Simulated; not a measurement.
# Charge state −1 of V_F in MgF2 (P4_2/mnm), part 2 of 2

Wanted: the geometry of V_F at charge −1 in MgF2 (P4_2/mnm), and the states that it brings. We take a cell of 72 host atoms with 1 F taken out.

Plane-wave PAW DFT, PBEsol; relaxation and single points of a defect supercell at fixed charge in a uniform background.

So far: The structure; Geometry, PBEsol.

### 3. Levels and charges at this geometry

Level of this step: plane-wave PAW DFT, PBEsol; single point of a charged defect supercell on the structure relaxed with PBEsol; PAW set soft_1.

Defect states can disperse in a cell of this size, so the energy is taken again at a 2×2×2 shifted mesh, on the relaxed structure. This run also reports how far each state near the gap is spread.

The sampling is now a 2×2×2 shifted mesh.

qm1.point/input.yaml

```yaml
crystal:
  checkpoint: "../qm1.relax.run"
  host: checkpoint
total_charge: -1
basis:
  ecutwfc: 420
  xc_grid: 2
hamiltonian:
  xc: pbesol
  pseudopotentials: { kind: paw, paw: { folder: soft_1 }, xc_functional: pbe }
kpoints:
  mp_grid: { grid: [2, 2, 2], shift: [0.5, 0.5, 0.5] }
scf:
  occupations: { method: fermi_dirac, width: 0.01 }
  max_iter: 100
output:
  forces: true
  eigenvalues: true
  charged_corrections:
    epsilon: [2.03, 2.03, 2.06]
    static_epsilon: [5.73, 5.73, 4.84]
    defect_position: [0.401731, 0.598269, 0.5]
  eigenstates: { localisation: true }
  populations: true
  band_densities: [{ bands: [v1, v1] }, { bands: [c1, c1] }]
  write_density: true
  write_potential: true
  volumetric_format: npy
  elf: true
checkpoint:
  read: "../qm1.relax.run"
  write: "../qm1.point.run"
  compress: false
  write_wavefunctions: false
  write_every: 100000
```

Launch:

```bash
$ dft run input.yaml --threads 4 --pin off --max-ram 7536MiB --backend cpu --events-out ev --progress --plain --runs-dir out
```

Numbers of over 12 decimals in the logs are rounded to 6 here.

Output:

```text
[...]
crystal.checkpoint: the structure is that of <dir>, a `relax` run, at its step 6: its result, under pbesol at a charge of -1 e; 71 atoms read, 0 with a starting moment; crystal.structure_sha256 for this input is
[...]
Crystal: 71 atoms, lattice volume = 791.292 Å³
Basis set: ecut = 420 eV, 15483 PW (Γ), exchange–correlation on 128×128×128 points (8 copies of the dense FFT grid, shifted against one another)
Bands: 356, of which v1, the nominal top of the filled ones, is band 285 counted from 1 (284 counted from 0)
Symmetry: 1 space group operations
[...]
k-points: 4 of 8 (time reversal used)
[...]
Stability of the state it starts from, as read at its close in the unpolarized treatment: not read negative (Ritz values of 1 − χ₀K, real part plus size of imaginary part, from 1.0 to 1.3, by its mixing steps under no symmetry)
[...]
iter 1 solved again at ethr=3.27e-8 eV; its pass at ethr=3.10e-3 eV (dr2=1.86e-4 eV) is discarded
[...]
SCF iter   4: F=-83618.269653 eV  HF=-83618.269653 eV  |F-HF|=3.55e-9  |Δ(HF+E_count)|=   3.08e-8  Δρ=1.99e-6  dr2=3.52e-8  ethr=1.75e-11  ⟨swp⟩=8.8  Hψ=9804  notcnv=0
SCF 1 converged in 4 iterations: F = -83618.269653 eV  dr2 = 3.52e-8
[...]
SCF converged after 4 iterations
Free energy (F): -83618.269653 eV
[...]
Internal energy: -83618.269653 eV  (E = F + TS)
E sigma→0 (E₀):  -83618.269653 eV
Fermi energy:    8.679469 eV
[...]
--- Forces (eV/Å), atoms counted from 1 ---
  atom   1  Mg     0.00077532    -0.00001959    -0.00102316
  atom   2  Mg     0.00041976    -0.00163817     0.00015092
  [... 6 atoms left out ...]
  atom   9  F     -0.00059891    -0.00117984    -0.00058572
  [... 5 atoms left out ...]
  atom  15  F     -0.00336028    -0.00398622     0.00067204
  [... 9 atoms left out ...]
  atom  25  Mg     0.00047690    -0.00021709    -0.00047378
  [... 1 atom left out ...]
  atom  27  F     -0.00196531     0.00002532    -0.00029268
  [... 4 atoms left out ...]
  atom  32  F     -0.00104777    -0.00038096     0.00066011
  [... 14 atoms left out ...]
  atom  47  F      0.00243778    -0.00211184    -0.00004548
  [... 13 atoms left out ...]
  atom  61  Mg    -0.00033506     0.00019187     0.00049420
  [... 2 atoms left out ...]
  atom  64  F      0.00332865     0.00319724    -0.00224859
  [... 2 atoms left out ...]
  atom  67  Mg    -0.00004802     0.00082535     0.00097284
  [... 2 atoms left out ...]
  atom  70  F      0.00062675    -0.00034006    -0.00040854
  [... 1 atom left out ...]
  max |Σ_I F_I| component: 1.01e-5 eV/Å
[...]
F Makov-Payne    = n/a  (the rows are of the electrons' constant alone; dft place-levels tells what screens the charge)
[...]
--- Band table (eV) ---
[...]
[... further k-points left out ...]
--- Löwdin populations: 71 sites ---
  site symbol       q [e]
     0     Mg      8.3479
     1     Mg      8.3476
  [... 6 atoms left out ...]
     8      F      7.7853
  [... 5 atoms left out ...]
    14      F      7.7853
  [... 9 atoms left out ...]
    24     Mg      8.7890
  [... 1 atom left out ...]
    26      F      7.7861
  [... 4 atoms left out ...]
    31      F      7.7861
  [... 14 atoms left out ...]
    46      F      7.7928
  [... 13 atoms left out ...]
    60     Mg      8.6788
  [... 2 atoms left out ...]
    63      F      7.7853
  [... 2 atoms left out ...]
    66     Mg      8.6788
  [... 2 atoms left out ...]
    69      F      7.7853
  [... 1 atom left out ...]
  spilling = 0.004938 (of n_electrons = 570.000000)
--- Band densities, each state counted as filled ---
  window                                       electrons  max residual (eV)  cut levels
  bands: [v1, v1]                               2.000000             2.9e-9           0
  bands: [c1, c1]                               2.000000             2.6e-5           0
```

Elapsed: 1.9 min, on 4 threads of Arm Neoverse V1, shared host; peak memory 4.8 GiB; 7.2 min of CPU time.

In the SCF lines HF is the Harris–Foulkes energy and dr2 the Hartree energy of the density residual, in eV; the loop may stop once dr2 is under the threshold and the program's other checks hold. Hψ counts applications of the Hamiltonian.

Under PBEsol at a 2×2×2 shifted mesh the largest force component on this structure is 0.00 eV/Å.

States next to the filling edge at the first k-point, on the run's own zero (eigenstates.tsv). The participation number counts the atoms that a state is spread over, of 71; bands count from 0.

```
spin  band  energy (eV)  occupation  participation  largest share on  share
both   279        1.761        2.00           28.0               F29   0.08
both   280        1.767        2.00           29.6               F27   0.06
both   281        1.843        2.00           15.2               F47   0.19
both   282        1.930        2.00           10.5               F29   0.25
both   283        2.035        2.00           11.5               F29   0.27
both   284        7.607        2.00            7.2              Mg25   0.24
both   285        9.748        0.00           66.7               F39   0.02
both   286       10.657        0.00           51.0               F22   0.03
both   287       10.699        0.00           57.4              Mg25   0.04
both   288       11.174        0.00           48.1                F6   0.04
both   289       11.559        0.00           28.7              Mg61   0.07
```

Under PBEsol at the first k-point of a 2×2×2 shifted mesh, the highest filled state is spread over 7 of 71 atoms, and the lowest empty one, 2.14 eV above it, is spread over 67 of 71 atoms.

Valence electrons by atom (Löwdin), nearest atoms first, with the excess over far atoms of the same element, which can also hold differences between inequivalent host sites (the log counts sites from 0):

```
atom  distance from the centre (Å)  electrons  excess
Mg25                          1.71      8.789   0.441
Mg67                          1.85      8.679   0.331
Mg61                          1.85      8.679   0.331
 F47                          2.62      7.793   0.014
 F64                          2.88      7.785   0.007
 F70                          2.88      7.785   0.007
 F15                          2.88      7.785   0.007
  F9                          2.88      7.785   0.007
```

Smooth density of the highest filled band in the ab plane at fractional z = 0.500, through the centre, with atoms of Mg and F within 0.45 Å of it.

Ten even steps from '0' (0.00 Å⁻³) to '9' (0.17 Å⁻³), each cell a mean:
```
00000000000000000000000000
00000000000000000000000000
00000000000000020000000000
00000000000000000000000000
00000000000000000000000000
00000011012210000000000000
00000010034321100000000000
00000000367643100000000000
00000013688864210000000000
00000024689975210000000000
00000013578874210000000000
00000012356653100000000000
00000001233321010000000000
00010000111110292000000000
00010000000000252000000000
00000000000000001000000000
00000000000000000000000000
00000000000000000000000000
00000000000000000000000000
00000000000000000000000000
00000000000000000000000000
00000000000000000000000000
00000000000000000000000000
00000000000000000000000000
```
Columns run along a (9.3 Å), rows up along b (9.3 Å). Atoms in or near the plane, at fractional coordinates: Mg at (0.25, 0.25), F at (0.40, 0.10), F at (0.10, 0.40), Mg at (0.27, 0.73), F at (0.10, 0.90), Mg at (0.75, 0.25), F at (0.90, 0.10), F at (0.60, 0.40), Mg at (0.75, 0.75), F at (0.90, 0.60), F at (0.60, 0.90).

Smooth density of the lowest empty band in the ab plane at fractional z = 0.500, through the centre, with atoms of Mg and F within 0.45 Å of it.

Values in units of 1e-2 Å⁻³, 13 rows by 16 columns, each cell a mean:
```
0.1 0.9 0.3 0.1 0.2 0.2 0.2 0.2 0.1 0.9 0.6 0.1 0.3 0.3 0.3 0.3
0.1 1.3 0.2 0.1 0.2 0.2 0.2 0.1 0.1 0.7 0.6 0.2 0.4 0.4 0.4 0.3
0.1 0.1 0.1 0.1 0.1 0.1 0.2 0.2 0.1 0.1 0.1 0.2 0.2 0.4 0.4 0.3
0.2 0.2 0.2 0.1 0.2 0.3 0.5 0.4 0.2 0.2 0.2 0.2 0.2 0.2 0.2 0.2
0.1 0.2 0.2 0.2 0.3 0.9 1.1 0.9 0.5 0.2 0.2 0.2 0.2 0.1 0.7 0.1
0.1 0.2 0.1 0.2 0.4 0.9 1.2 1.1 0.6 0.2 0.1 0.2 0.1 0.1 1.3 0.2
0.1 0.1 0.1 0.1 0.2 0.4 0.7 0.6 0.3 0.1 0.1 0.1 0.2 0.1 0.1 0.1
0.2 1.7 0.2 0.1 0.2 0.2 0.2 0.2 0.1 1.2 1.1 0.1 0.3 0.3 0.3 0.2
0.1 0.6 0.1 0.1 0.2 0.2 0.2 0.1 0.1 0.5 0.4 0.1 0.3 0.4 0.4 0.3
0.3 0.3 0.3 0.2 0.3 0.2 0.2 0.2 0.2 0.2 0.2 0.2 0.3 0.3 0.4 0.3
0.3 0.4 0.4 0.3 0.2 0.1 0.1 0.1 0.2 0.3 0.4 0.3 0.3 0.2 0.2 0.1
0.2 0.4 0.4 0.4 0.2 0.2 1.5 0.5 0.2 0.3 0.4 0.4 0.3 0.2 2.2 0.5
0.2 0.2 0.2 0.2 0.2 0.1 0.2 0.1 0.2 0.2 0.2 0.3 0.3 0.1 0.4 0.1
```
Columns run along a (9.3 Å), rows up along b (9.3 Å). Atoms in or near the plane, at fractional coordinates: Mg at (0.25, 0.25), F at (0.40, 0.10), F at (0.10, 0.40), Mg at (0.27, 0.73), F at (0.10, 0.90), Mg at (0.75, 0.25), F at (0.90, 0.10), F at (0.60, 0.40), Mg at (0.75, 0.75), F at (0.90, 0.60), F at (0.60, 0.90).

Electrostatic potential energy in the ab plane at fractional z = 0.500, through the centre, with atoms of Mg and F within 0.45 Å of it. With pseudopotentials it is smooth inside the atoms' cores, unlike the true potential.

Values in eV, 13 rows by 16 columns, each cell a mean:
```
  4 -19  -8  10  11  10   9   8   2 -23 -11  10  10  10   9   8
  1 -33 -22   7   7   8   9   9   1 -31 -21   4   4   7   9   9
 11   6   5  -8 -27  -8   7  10  11   7   0 -31 -38  -4   8  10
 11  10   5 -31 -59 -31   6  11  11   9  -1 -44 -52  -9   7  10
 10  10   7  -2 -14   0  10  11  11  10   7   0  -2  -5 -25  -5
  8   9  10   9   9  11  11  10   9   9  10   9   9  -5 -34 -13
  6   0   7  11  11  11  10   8   7   2   6  11  11  10   6   7
 -5 -38 -21   8   8   9   9   9  -2 -36 -24   8   8   9   9   8
  6 -13  -6  -8 -15   1   8  10   7 -12  -8  -7 -13   2   8  10
 11   9   0 -47 -58 -16   7  10  11   9  -1 -47 -57 -14   7  10
 10   9   4 -15 -24  -3  -4   6  10   9   4 -18 -26  -3  -3   6
  9   9   9   7   7  -9 -39 -19   9   9   9   7   7  -9 -39 -18
  7   8  10  11  11   6  -9   0   7   8  10  10  10   6 -11  -1
```
Columns run along a (9.3 Å; values clipped at the 3rd and 97th percentile), rows up along b (9.3 Å). Atoms in or near the plane, at fractional coordinates: Mg at (0.25, 0.25), F at (0.40, 0.10), F at (0.10, 0.40), Mg at (0.27, 0.73), F at (0.10, 0.90), Mg at (0.75, 0.25), F at (0.90, 0.10), F at (0.60, 0.40), Mg at (0.75, 0.75), F at (0.90, 0.60), F at (0.60, 0.90).

From the caveats of place-levels on the PBEsol run of this state at a 2×2×2 shifted mesh, each cut to its opening words:

- charge −1: its displacements don't fall off away from the defect: farther atoms stand 0.029 Å off the host's places

### 4. Summary of results

```json
{
  "charge": "−1",
  "total moment": "none, the run has no spin polarisation",
  "energy gained in the first finished relaxation of this state as set up": "1.58 eV, from the randomly displaced start",
  "largest displacement from the ideal sites": "0.28 Å",
  "atoms nearest to the centre": "Mg 1.71, Mg 1.85, Mg 1.85, F 2.62, F 2.88, F 2.88, F 2.88, F 2.88, F 2.89, F 2.89, F 2.89, F 2.89 Å",
  "correction by place-levels, image charge and alignment (PBEsol)": "0.45 eV",
  "highest filled state at the first k-point": "spread over 7 of 71 atoms",
  "lowest empty state at the first k-point": "2.14 eV above it, spread over 67 of 71 atoms"
}
```

At charge −1 the cell relaxes by 1.58 eV from its start (a figure that depends in part on that start) in its first finished relaxation; after the last one (PBEsol) atoms stand up to 0.28 Å from the ideal sites; at the first k-point the highest filled state is spread over 7 of 71 atoms and the lowest empty one lies 2.14 eV above it. place-levels (PBEsol) holds charge −1 at 0 μB, and puts (0/−1) at 6.32 eV above the valence top, with a gap of 6.89 eV. The energy fell by 1.576 eV from the randomly displaced start; against the sites as typed, Mg25 ends farthest off, by 0.28 Å, once the mean shift is taken out. Against a neutral run at the same places, place-levels reads the difference in charge as narrow (1.10 Å where it is widest against the cell, wide from 1.59 Å); the carrier so read can be that of either run. Limits: PBEsol makes the gap too small and tends to spread out bound carriers.

[Logs are printed without paths, hosts, clocks, repeated set-up lines and the standing remarks that a program may print on its own settings, such as how far it seeks lower states.]

[Hosts, paths, dates, database ids (printed as entryN), source tags and the programs' standing remarks are cut or masked in the printed files.]

[A defect's name tells the site on which it was built; relaxed atoms can leave that site.]

[For some hosts the program warned that the k-mesh of the response run may be too coarse for force constants and the static dielectric constant; such warnings are not shown here.]
